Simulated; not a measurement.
# Magnetic state of Li2CoCl4 from several starts

Aim: find out whether Li2CoCl4 carries moments, and which collinear order costs least.

Main program and level: unnamed code; PBEsol with U = 3.5 eV on Co d; plane-wave spin-polarised DFT, collinear, default PAW files, self-consistent single point.

## 1. The starting structure

It takes space group Cmmm (No. 65, orthorhombic). The conventional cell has a = 7.238 Å, b = 9.831 Å, c = 3.589 Å, α = 90.00°, β = 90.00°, γ = 90.00°. Li has 6 Cl at 2.46 to 2.55 Å nearest. Nearest to Co lie 6 Cl at 2.30 to 2.44 Å. Nearest to Cl lie 2 Co at 2.44 Å and 2 Li at 2.46 Å. Cl has 1 Co at 2.30 Å and 4 Li at 2.55 Å nearest. Farther neighbours and most contacts between anions are not listed.

## 2. Order 1, typed as ferro +

The first start has every moment pointing the same way.

Contents of input.yaml:

```yaml
crystal:
  lattice:
    - [3.61922174, -4.91556789, 0.0]
    - [3.61922174, 4.91556789, 0.0]
    - [0.0, 0.0, 3.58948008]
  atoms:
    - { symbol: Li, position: [0.5, 0.0, 0.5] }
    - { symbol: Li, position: [0.0, 0.5, 0.5] }
    - { symbol: Co, position: [0.0, 0.0, 0.0], spin: 3.0 }
    - { symbol: Cl, position: [0.77130017, 0.77130017, 0.5] }
    - { symbol: Cl, position: [0.7664696, 0.2335304, 0.0] }
    - { symbol: Cl, position: [0.22869983, 0.22869983, 0.5] }
    - { symbol: Cl, position: [0.2335304, 0.7664696, 0.0] }
magnetization:
  spin_polarized: true
kpoints:
  mp_grid: { grid: [6, 6, 8] }
hamiltonian:
  xc: pbesol
  hubbard: { sites: [{ species: Co, l: d, u_eff: 3.5 }] }
scf:
  occupations: { method: fermi_dirac, width: 0.1 }
checkpoint:
  write: ground.run
  compress: false
  write_wavefunctions: false
  write_every: 100000
```

Started as:

```console
dft run input.yaml --threads 8 --pin off --max-ram 15360MiB --backend cpu --events-out ev --progress --plain --runs-dir out
```

Numbers of over 12 decimals in the logs are rounded to 6 here.

The program printed:

```text
Li: projections on atomic orbitals take those of the free atom 1s2 2s1, of charge +0.00 (hamiltonian.pseudopotentials.projection_atoms); the dataset's partial waves leave at most 8.9e-11 of an orbital's norm unspanned inside its sphere
Co: projections on atomic orbitals take those of the free atom [Ne] 3s2 3p6 3d7 4s2, of charge +0.00 (hamiltonian.pseudopotentials.projection_atoms); the dataset's partial waves leave at most 1.4e-6 of an orbital's norm unspanned inside its sphere
Cl: projections on atomic orbitals take those of the free atom [Ne] 3s2 3p5, of charge +0.00 (hamiltonian.pseudopotentials.projection_atoms); the dataset's partial waves leave at most 2.1e-7 of an orbital's norm unspanned inside its sphere
Engine: dft, aarch64-unknown-linux-gnu
Pseudopotentials: kind: paw
Pseudopotential: Li, paw, valence charge 3, recommended cutoff 420 eV (normal), Li.paw
Pseudopotential: Co, paw, valence charge 17, recommended cutoff 420 eV (normal), Co.paw
Pseudopotential: Cl, paw, valence charge 7, recommended cutoff 420 eV (normal), Cl.paw
Functional definition: PBEsol
  exchange = pbesol_x
  correlation = pbesol_c
Crystal: 7 atoms, lattice volume = 127.718 Å³
Basis set: ecut = 420 eV, 2451 PW (Γ)
Bands: 34, of which v1, the nominal top of the filled ones, is band 26 counted from 1 (25 counted from 0)
Symmetry: 8 space group operations
Space group: Cmmm (ITA 65), of the structure as read, at distance tolerance 5.0e-5 Å
Magnetic group: BNS 65.481 (UNI 579), of the structure as read, at distance tolerance 5.0e-5 Å
k-points: 65 of 288
Non-local potential: Li, projectors of the file, l = 0: 3, l = 1: 2, l = 2: 1
Non-local potential: Co, projectors of the file, l = 0: 3, l = 1: 2, l = 2: 3, l = 3: 1
Non-local potential: Cl, projectors of the file, l = 0: 2, l = 1: 2, l = 2: 2
PAW form: soft (Blöchl's): semilocal exchange-correlation on the pseudo side does not see the compensation charge
PAW frozen core: Co, regenerated for the run's functional, and the local potential with it (the file was generated under x = pbe(κ = 0.804, μ = 0.219515), c = pbe(β = 0.066725))
PAW frozen core: Cl, regenerated for the run's functional, and the local potential with it (the file was generated under x = pbe(κ = 0.804, μ = 0.219515), c = pbe(β = 0.066725))
PAW one-centre angular grid: Li, 110 points (default); XC on 64 Gauss nodes
PAW one-centre angular grid: Co, 590 points (default); XC on 64 Gauss nodes
PAW one-centre angular grid: Cl, 110 points (default); XC on 64 Gauss nodes
Initial density: superposition of atomic densities (chi_scale 0.1, normalization cell, long waves kept (reshape's long-wave potential 0.19 eV rms))
Starting moments: Σ|m| = 3 μB on 1 of 7 sites
Initial wavefunctions: pseudopotential atomic-orbital guess
Functional: x = pbesol(κ = 0.804, μ = 0.123457), c = pbesol(β = 0.046)
SCF iter   1: F=—  HF=-9769.841434 eV  |F-HF|=—  |Δ(HF+E_count)|=         —  Δρ=2.87e-1 (↑6.99e-2 ↓2.87e-1)  dr2=1.50e2  dr2_m=1.45e1  M=0.601 μB ∫|m|=0.622 μB  β_m=0.30  ethr=3.10e-3  ⟨swp⟩=7.8  Hψ=20682  notcnv=0
preconditioner: auto → Kerker (q_TF=auto, 2.341 Å⁻¹)  [metal: Δε(μ)=0.002 eV  Ē_g=12.777 eV  σ=0.100 eV  W_gap=0.00  n_scr=30 (ndim 8)  ℏωp=20.5 eV  f_vac=0.022  D(μ)=8.05/eV (n_scr^D=80)]
spin=Collinear: Kerker preconditioning applied to the charge; magnetization (m = ρ↑ − ρ↓) channel mixes plain (no charge-response kernel on spin).
SCF iter   2: F=—  HF=-9750.316442 eV  |F-HF|=—  |Δ(HF+E_count)|=    1.95e1  Δρ=5.83e-2 (↑2.82e-2 ↓5.83e-2)  dr2=4.14e0  dr2_m=5.23e-1  M=2.927 μB ∫|m|=2.928 μB  β_m=1.00  ethr=3.10e-3  ⟨swp⟩=3.8  Hψ=12191  notcnv=0  defer=356
SCF iter   3: F=—  HF=-9749.173743 eV  |F-HF|=—  |Δ(HF+E_count)|=    1.14e0  Δρ=2.24e-2 (↑2.17e-2 ↓2.24e-2)  dr2=3.38e0  dr2_m=2.04e-1  M=2.445 μB ∫|m|=2.495 μB  β_m=0.30  ethr=3.10e-3  ⟨swp⟩=2.3  Hψ=9548  notcnv=0  defer=357
SCF iter   4: F=—  HF=-9749.359480 eV  |F-HF|=—  |Δ(HF+E_count)|=   1.86e-1  Δρ=3.29e-2 (↑1.07e-2 ↓3.29e-2)  dr2=1.28e0  dr2_m=4.34e-1  M=3.000 μB ∫|m|=3.027 μB  β_m=1.00  ethr=3.10e-3  ⟨swp⟩=3.3  Hψ=9546  notcnv=0  defer=347
SCF iter   5: F=—  HF=-9749.297878 eV  |F-HF|=—  |Δ(HF+E_count)|=   6.16e-2  Δρ=2.01e-2 (↑1.20e-2 ↓2.01e-2)  dr2=7.91e-1  dr2_m=6.72e-2  M=2.999 μB ∫|m|=3.038 μB  β_m=1.00  ethr=2.50e-3  ⟨swp⟩=2.3  Hψ=5933  notcnv=0  defer=346
SCF iter   6: F=—  HF=-9749.601061 eV  |F-HF|=—  |Δ(HF+E_count)|=   3.03e-1  Δρ=8.09e-3 (↑5.04e-3 ↓8.09e-3)  dr2=1.39e-1  dr2_m=8.47e-3  M=2.993 μB ∫|m|=3.036 μB  β_m=0.30  ethr=1.55e-3  ⟨swp⟩=2.9  Hψ=6199  notcnv=0  defer=346
Mixer restart at iter 6: flushing history
spin-set hold released at iteration 6 (site moments contracting): the magnetisation degrees of freedom join the quasi-Newton model from the next iteration; the mixer history was flushed
SCF iter   7: F=—  HF=-9749.882579 eV  |F-HF|=—  |Δ(HF+E_count)|=   2.82e-1  Δρ=6.30e-3 (↑3.38e-3 ↓6.30e-3)  dr2=9.65e-2  dr2_m=4.22e-3  M=2.998 μB ∫|m|=3.041 μB  β_m=0.65  ethr=2.73e-4  ⟨swp⟩=1.0  Hψ=5463  notcnv=0  defer=346
SCF iter   8: F=—  HF=-9750.218254 eV  |F-HF|=—  |Δ(HF+E_count)|=   3.36e-1  Δρ=3.58e-3 (↑1.05e-3 ↓3.58e-3)  dr2=2.21e-2  dr2_m=3.59e-3  M=3.000 μB ∫|m|=3.038 μB  β_m=0.82  ethr=1.89e-4  ⟨swp⟩=2.0  Hψ=7975  notcnv=0  defer=346
SCF iter   9: F=—  HF=-9750.226151 eV  |F-HF|=—  |Δ(HF+E_count)|=   7.90e-3  Δρ=1.90e-3 (↑1.75e-3 ↓1.90e-3)  dr2=1.51e-2  dr2_m=4.50e-4  M=3.000 μB ∫|m|=3.036 μB  β_m=0.87  ethr=4.32e-5  ⟨swp⟩=2.1  Hψ=7827  notcnv=0  defer=350
[...]
SCF 1 converged in 18 iterations: F = -9750.229329 eV  dr2 = 3.46e-9
  greatest PAW one-centre occupation: 1.003 electrons in one spin orbital (limit 2), on the Co atom at site 2 (counted from 0), in its partial waves of l = 1
Symmetry: 4 space group operations
k-points: 100 of 288
Initial density: read from a saved state, or passed on in memory by an earlier SCF of this step, an earlier step, the calling program or the single point that the run made first
Starting moments: Σ|m| = 3 μB on 1 of 7 sites; this step starts from the density that it was given
Initial wavefunctions: those read from a saved state, or passed on in memory by an earlier step or the calling program
[...]
preconditioner: auto → Resta (q_TF=auto, 2.341 Å⁻¹)  ε∞=4.0  [insulator: Δε(μ)=2.215 eV  Ē_g=11.887 eV  σ=0.100 eV  W_gap=1.00  n_scr=30 (ndim 8)  ℏωp=20.5 eV  f_vac=0.051  D(μ)=0.00/eV (n_scr^D=0)  ε∞_Penn≈4.0]
spin=Collinear: Resta preconditioning applied to the charge; magnetization (m = ρ↑ − ρ↓) channel mixes plain (no charge-response kernel on spin).
[...]
SCF iter   6: F=-9750.237642 eV  HF=-9750.237642 eV  |F-HF|=5.56e-9  |Δ(HF+E_count)|=   1.63e-8  Δρ=1.68e-6 (↑1.68e-6 ↓1.14e-6)  dr2=6.89e-9  dr2_m=4.14e-10  M=3.000 μB ∫|m|=3.034 μB  ethr=1.96e-10  ⟨swp⟩=1.0  Hψ=17509  notcnv=0
SCF iter   7: F=-9750.237642 eV  HF=-9750.237642 eV  |F-HF|=5.51e-9  |Δ(HF+E_count)|=  1.02e-10  Δρ=1.69e-6 (↑1.69e-6 ↓1.14e-6)  dr2=6.84e-9  dr2_m=4.36e-10  M=3.000 μB ∫|m|=3.034 μB  ethr=1.35e-11  ⟨swp⟩=1.0  Hψ=22426  notcnv=0
SCF 2 converged in 7 iterations: F = -9750.237642 eV  dr2 = 6.84e-9
iter 1 solved again at ethr=1.34e-11 eV; its pass at ethr=3.10e-3 eV (dr2=6.81e-9 eV) is discarded
SCF iter   1: F=—  HF=-9750.237642 eV  |F-HF|=—  |Δ(HF+E_count)|=         —  Δρ=1.68e-6 (↑1.68e-6 ↓1.14e-6)  dr2=6.82e-9  dr2_m=4.36e-10  M=3.000 μB ∫|m|=3.034 μB  β_m=0.30  ethr=1.34e-11  ⟨swp⟩=1.5  Hψ=26239  notcnv=0
preconditioner: auto → Resta (q_TF=auto, 2.341 Å⁻¹)  ε∞=4.0  [insulator: Δε(μ)=2.286 eV  Ē_g=11.891 eV  σ=0.100 eV  W_gap=1.00  n_scr=30 (ndim 8)  ℏωp=20.5 eV  f_vac=0.051  D(μ)=0.00/eV (n_scr^D=0)  ε∞_Penn≈4.0]
spin=Collinear: Resta preconditioning applied to the charge; magnetization (m = ρ↑ − ρ↓) channel mixes plain (no charge-response kernel on spin).
SCF iter   2: F=-9750.237642 eV  HF=-9750.237642 eV  |F-HF|=1.01e-9  |Δ(HF+E_count)|=   1.41e-9  Δρ=8.70e-7 (↑8.70e-7 ↓7.38e-7)  dr2=1.89e-9  dr2_m=3.38e-10  M=3.000 μB ∫|m|=3.034 μB  ethr=1.34e-11  ⟨swp⟩=4.8  Hψ=17253  notcnv=0
SCF 3 converged in 2 iterations: F = -9750.237642 eV  dr2 = 1.89e-9
Symmetry: 2 space group operations
k-points: 148 of 288
iter 1 solved again at ethr=3.72e-12 eV; its pass at ethr=1.96e-6 eV (dr2=1.90e-9 eV) is discarded
SCF iter   1: F=—  HF=-9750.237642 eV  |F-HF|=—  |Δ(HF+E_count)|=         —  Δρ=8.69e-7 (↑8.69e-7 ↓7.41e-7)  dr2=1.88e-9  dr2_m=3.38e-10  M=3.000 μB ∫|m|=3.034 μB  ethr=3.72e-12  ⟨swp⟩=1.0  Hψ=50086  notcnv=0
spin=Collinear: Resta preconditioning applied to the charge; magnetization (m = ρ↑ − ρ↓) channel mixes plain (no charge-response kernel on spin).
SCF iter   2: F=—  HF=-9750.235554 eV  |F-HF|=—  |Δ(HF+E_count)|=   2.09e-3  Δρ=5.24e-4 (↑2.96e-4 ↓5.24e-4)  dr2=4.27e-4  dr2_m=2.29e-5  M=3.000 μB ∫|m|=3.034 μB  ethr=1.96e-6  ⟨swp⟩=1.0  Hψ=43227  notcnv=0
SCF iter   3: F=—  HF=-9750.237633 eV  |F-HF|=—  |Δ(HF+E_count)|=   2.08e-3  Δρ=4.30e-5 (↑2.77e-5 ↓4.30e-5)  dr2=4.63e-6  dr2_m=2.86e-7  M=3.000 μB ∫|m|=3.034 μB  ethr=1.59e-6  ⟨swp⟩=1.0  Hψ=21467  notcnv=0
SCF iter   4: F=-9750.237641 eV  HF=-9750.237641 eV  |F-HF|=1.20e-9  |Δ(HF+E_count)|=   8.36e-6  Δρ=2.30e-6 (↑1.21e-6 ↓2.30e-6)  dr2=7.58e-9  dr2_m=9.66e-10  M=3.000 μB ∫|m|=3.034 μB  ethr=1.96e-10  ⟨swp⟩=1.0  Hψ=21312  notcnv=0
SCF 4 converged in 4 iterations: F = -9750.237641 eV  dr2 = 7.58e-9
an SCF along what the orbitals of the run's state read of its open shells (or to have them read: on a GPU, or by another smearing), with 6 of the crystal's symmetry operations given up (148 k-points in place of 65), reached no lower state that the run goes on to. This is no proof of a minimum
the search or the solves at the SCF's close seem to have found levels that the self-consistency loop had missed (the run counts 1). By its estimate they hold under 1e-12 electrons; where the run keeps them, the occupations were computed again with them
SCF converged after 2 iterations
Stability not told: the SCF's own minimisation came to no verdict on its close; the lowest value that the minimisation read is 3.5e-2 (residual 8.9e-4): no lower mode is shown, and none is ruled out
Magnetization: 3.0000 μB (27.0000 up, 24.0000 down)
Absolute magnetization: 3.0326 μB (∫|ρ↑−ρ↓|, with the PAW one-centre terms)
Spin contamination: 0.0050 ħ² per cell (⟨S²⟩ above its minimum at these occupations)
Per-site moments (μB) at R_I (Å): [(0.000690122, 1.015829), (0.000471339, 1.015829), (2.543067, 0.947046), (0.088805, 1.007171), (0.045636, 0.947046), (0.088805, 1.007171), (0.045636, 0.947046)]
Free energy (F): -9750.237642 eV
Harris-Foulkes:  -9750.237642 eV  (|F-HF|=1.01e-9)
Internal energy: -9750.237634 eV  (E = F + TS)
E sigma→0 (E₀):  -9750.237638 eV
Entropy (-TS):   -0.000008 eV (-0.001 meV/atom)
Fermi energy:    4.877863 eV
--- Per-component energies (eV) ---
  E_band       = -712.579535
  E_kinetic    = 1133.544741
  E_local      = -6428.546775  (includes V_loc(G=0)·N_el)
  E_nonlocal   = 516.023834
  E_hartree    = 2647.845245
  E_xc         = -600.510935
  E_vxc        = -714.440128  (∫ρ·V_xc dr)
  E_hubbard    = 0.653096  (on-site DFT+U / exact-exchange correction)
  E_vhub       = -11.584585  (the Hubbard potential's part of the band-sum identity)
  E_paw        = -4092.438628  (= ΣΔE_a)
  E_vpaw       = -503.267791  (= ΣTr[D̂ρ^β])
  E_aug_tail   = 0.000435  (compensation charges beyond the density's cutoff)
  E_ewald      = -2927.310796
  E_core_change = 0.502148  (= ΣΔE_core)
  E_smearing   = -0.000008  (= −TS)
  E_closure    = -0.000000  (closes the sum)
  Σ components = -9750.237642   (vs F -9750.237642, Δ=0.00e0)
--- Band table (eV; the first three rows and the last of 200) ---
  k-point 0 ↑: bands = [... 22 lower, 2.7061, 2.7394, 2.7702, 3.4716, 3.7883, 8.6641, 9.6694, 9.8257, ... 4 higher]
  k-point 1 ↑: bands = [... 22 lower, 2.4419, 2.5730, 2.7347, 3.2114, 3.7245, 9.1244, 10.2172, 10.2392, ... 4 higher]
  k-point 2 ↑: bands = [... 22 lower, 2.1231, 2.3431, 2.3915, 3.1819, 3.4769, 10.1313, 10.4709, 11.2959, ... 4 higher]
  k-point 99 ↓: bands = [... 22 lower, 2.8861, 3.0682, 6.0955, 6.9510, 7.0271, 9.5782, 9.6498, 10.2588, ... 4 higher]
Occupation matrices written to <dir>
```

Run time: 75 s. Hardware: 8 threads of Arm Neoverse V2, shared host; peak memory 2.9 GiB.

Site moment by atom:

| atom | site moment (μB) |
| --- | --- |
| Li1 | 0.00 |
| Li2 | 0.00 |
| Co3 | 2.54 |
| Cl4 | 0.09 |
| Cl5 | 0.05 |
| Cl6 | 0.09 |
| Cl7 | 0.05 |

The run ends ferromagnetic, with moments up to 2.54 μB.

## 3. Order 2, typed as antiferro q=(0,1/2,1/2) +−

Wavevectors q are in fractions of the reciprocal vectors of the first cell as typed.

Opposed moments come next.

The shells start from the occupation matrices of the lowest run so far, in the hope that the orders share one orbital state.

This order needs a doubled cell of 14 atoms.

Contents of input.yaml:

```yaml
crystal:
  lattice:
    - [3.61922174, -4.91556789, 0.0]
    - [7.23844348, 9.83113578, 0.0]
    - [3.61922174, 4.91556789, 3.58948008]
  atoms:
    - { symbol: Li, position: [0.5, 0.75, 0.5] }
    - { symbol: Li, position: [0.5, 0.25, 0.5] }
    - { symbol: Li, position: [0.0, 0.0, 0.5] }
    - { symbol: Li, position: [0.0, 0.5, 0.5] }
    - { symbol: Co, position: [0.0, 0.0, 0.0], spin: 3.0 }
    - { symbol: Co, position: [0.0, 0.5, 0.0], spin: -3.0 }
    - { symbol: Cl, position: [0.77130017, 0.135650085, 0.5] }
    - { symbol: Cl, position: [0.77130017, 0.635650085, 0.5] }
    - { symbol: Cl, position: [0.7664696, 0.1167652, 0.0] }
    - { symbol: Cl, position: [0.7664696, 0.6167652, 0.0] }
    - { symbol: Cl, position: [0.22869983, 0.864349915, 0.5] }
    - { symbol: Cl, position: [0.22869983, 0.364349915, 0.5] }
    - { symbol: Cl, position: [0.2335304, 0.3832348, 0.0] }
    - { symbol: Cl, position: [0.2335304, 0.8832348, 0.0] }
magnetization:
  spin_polarized: true
kpoints:
  mp_grid: { grid: [5, 5, 10] }
hamiltonian:
  xc: pbesol
  hubbard:
    occupation_matrices:
      a2_more:
        matrix:
          - [0.9964, 0.0, 0.0, -0.0009, -0.0006]
          - [0.0, 0.9967, -0.0001, 0.0, 0.0]
          - [0.0, -0.0001, 0.9959, 0.0, 0.0]
          - [-0.0009, 0.0, 0.0, 0.995, 0.0003]
          - [-0.0006, 0.0, 0.0, 0.0003, 0.9976]
      a2_less:
        matrix:
          - [0.501, 0.0, 0.0, -0.2965, 0.2864]
          - [0.0, 0.1831, 0.146, 0.0, 0.0]
          - [0.0, 0.146, 0.9639, 0.0, 0.0]
          - [-0.2965, 0.0, 0.0, 0.4978, -0.2535]
          - [0.2864, 0.0, 0.0, -0.2535, 0.2386]
    sites:
      - { site: 4, l: d, u_eff: 3.5, starting_ns: [{ spin: up, occupation_matrix: a2_more }, { spin: down, occupation_matrix: a2_less }] }
      - { site: 5, l: d, u_eff: 3.5, starting_ns: [{ spin: up, occupation_matrix: a2_less }, { spin: down, occupation_matrix: a2_more }] }
scf:
  occupations: { method: fermi_dirac, width: 0.1 }
  lower_state_search: "off"
checkpoint:
  write: ground.run
  compress: false
  write_wavefunctions: false
  write_every: 100000
output:
  write_density: true
  write_potential: true
  elf: true
  volumetric_format: npy
```

The program printed:

```text
[...]
Crystal: 14 atoms, lattice volume = 255.435 Å³
Basis set: ecut = 420 eV, 4975 PW (Γ)
Bands: 68, of which v1, the nominal top of the filled ones, is band 51 counted from 1 (50 counted from 0)
Symmetry: 4 space group operations
[...]
k-points: 78 of 250
[...]
Starting moments: Σ|m| = 6 μB on 2 of 14 sites
Starting magnetic order: antiferromagnet; a translation exchanges its spin sublattices: spin-degenerate at every k-point
[...]
SCF iter   1: F=—  HF=-19538.130914 eV  |F-HF|=—  |Δ(HF+E_count)|=         —  Δρ=2.07e-1 (↑2.07e-1 ↓2.07e-1)  dr2=2.97e2  dr2_m=2.84e1  M=0.000 μB ∫|m|=1.128 μB  β_m=0.30  ethr=3.10e-3  ⟨swp⟩=6.9  Hψ=22549  notcnv=0  defer=432
[...]
SCF iter  21: F=-19500.474258 eV  HF=-19500.474258 eV  |F-HF|=1.40e-8  |Δ(HF+E_count)|=   8.95e-8  Δρ=2.42e-6 (↑2.42e-6 ↓2.42e-6)  dr2=1.29e-8  dr2_m=6.31e-9  M=0.000 μB ∫|m|=5.855 μB  ethr=8.47e-11  ⟨swp⟩=2.0  Hψ=9594  notcnv=0
SCF 1 converged in 21 iterations: F = -19500.474258 eV  dr2 = 1.29e-8
[...]
SCF converged after 21 iterations
Magnetization: 0.0000 μB (51.0000 up, 51.0000 down)
Absolute magnetization: 5.8496 μB (∫|ρ↑−ρ↓|, with the PAW one-centre terms)
[...]
Per-site moments (μB) at R_I (Å): [(-4.9677572803038976e-17, 1.015829), (4.9677572803038945e-17, 1.015829), (1.7845108383737795e-16, 1.015829), (-1.7845108383737795e-16, 1.015829), (2.540608, 0.947046), (-2.540608, 0.947046), (-7.779331128592598e-17, 1.007171), (6.789954625415707e-17, 1.007171), (0.043778, 0.947046), (-0.043778, 0.947046), (-7.984384527112754e-17, 1.007171), (9.3236457043967e-17, 1.007171), (-0.043778, 0.947046), (0.043778, 0.947046)]
Free energy (F): -19500.474258 eV
[...]
Internal energy: -19500.474242 eV  (E = F + TS)
E sigma→0 (E₀):  -19500.474250 eV
Entropy (-TS):   -0.000015 eV (-0.001 meV/atom)
Fermi energy:    4.885187 eV
[...]
--- Specified on-site occupations, and those of the state reported ---
  electrons in the specified blocks: 14.7320 specified, 14.7320 found
  site 4 (l=d) ↓: largest change of an orbital's occupation 0.0302; electrons 2.3844 specified, 2.3851 found; spectral distance 0.0022
  site 5 (l=d) ↑: largest change of an orbital's occupation 0.0302; electrons 2.3844 specified, 2.3851 found; spectral distance 0.0022
[...]
--- Band table (eV; the first three rows and the last of 156) ---
  k-point 0 ↑: bands = [... 47 lower, 2.8211, 3.1360, 3.3128, 3.6808, 6.1273, 6.9139, 6.9577, 8.8050, ... 13 higher]
  k-point 1 ↑: bands = [... 47 lower, 2.8132, 3.0463, 3.1863, 3.6606, 6.1367, 6.8445, 6.9564, 9.0995, ... 13 higher]
  k-point 2 ↑: bands = [... 47 lower, 2.7295, 2.9604, 3.0851, 3.5878, 6.1541, 6.7577, 6.9289, 9.8211, ... 13 higher]
  k-point 77 ↓: bands = [... 47 lower, 2.6863, 3.0657, 3.4183, 3.7192, 6.1563, 6.9238, 6.9387, 9.5272, ... 13 higher]
Occupation matrices written to <dir>
```

It took 32 s on 8 threads; peak memory 2.6 GiB.

Site moment by atom:

| atom | site moment (μB) |
| --- | --- |
| Li1 | 0.00 |
| Li2 | 0.00 |
| Li3 | 0.00 |
| Li4 | 0.00 |
| Co5 | 2.54 |
| Co6 | -2.54 |
| Cl7 | 0.00 |
| Cl8 | 0.00 |
| Cl9 | 0.04 |
| Cl10 | -0.04 |
| Cl11 | 0.00 |
| Cl12 | 0.00 |
| Cl13 | -0.04 |
| Cl14 | 0.04 |

The run ends antiferromagnetic, with moments up to 2.54 μB, 0.0732 meV an atom above the first run in free energy.

(Continued in part 2 of 3.)

[Logs and program files are shortened in this print: banners, set-up blocks, solver, clock and traceback lines can be left out without a mark of their own.]

[Logs are printed without paths, hosts, clocks, repeated set-up lines and the standing remarks that a program may print on its own settings, such as how far it seeks lower states.]

[Hosts, paths, dates, database ids (printed as entryN), source tags and the programs' standing remarks are cut or masked in the printed files.]

[Where a cell is said to come from a database of computed structures, the database is the Materials Project.]
